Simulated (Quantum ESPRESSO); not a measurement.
```json
{"subject": "How MgO (Periclase) absorbs and reflects light", "lattice_ang": [[0.0, 2.1085, 2.1085], [2.1085, -0.0, 2.1085], [2.1085, 2.1085, -0.0]], "atoms": [["Mg", 0.0, 0.0, 0.0], ["O", 0.5, 0.5, 0.5]], "method": "DFT, PBE, plane waves with norm-conserving potentials (PseudoDojo), scalar-relativistic, independent-particle optical response without local fields and without the non-local commutator (and 2 further levels or steps)", "program": "Quantum ESPRESSO 7.5", "settings_of_one_run": "response mesh 14×14×14, line width 0.4 eV, cutoff 90 Ry", "cost": "4 runs, 2.9 min in all on 4 MPI ranks of Arm Neoverse V2, shared host (the runs of this entry)", "notes": "The database entry behind the starting cell differs from later determinations by our own check (about 0.1 % long). Excitons and phonon-assisted transitions are missing, and so are local fields; PBE gaps are as a rule too small, which pulls the onset down and ε∞ up. epsilon.x leaves out the commutator of the non-local potential, so its intensities are off, as a rule too high.", "results": {"electronic_dielectric_constant_eps_infinity_mean_over_x_y_and_z_by_symmetry_where_fewer_were_run_independent_particles": "4.03", "main_peak_of_im_epsilon_first_axis": "11.0 eV"}}
```

[Machine, clock, banner and «Message from routine» lines are left out of the logs.]

[Logs are printed without paths, hosts, clocks, repeated set-up lines and the standing remarks that a program may print on its own settings, such as how far it seeks lower states.]

[Hosts, paths, dates, database ids (printed as entryN), source tags and the programs' standing remarks are cut or masked in the printed files.]
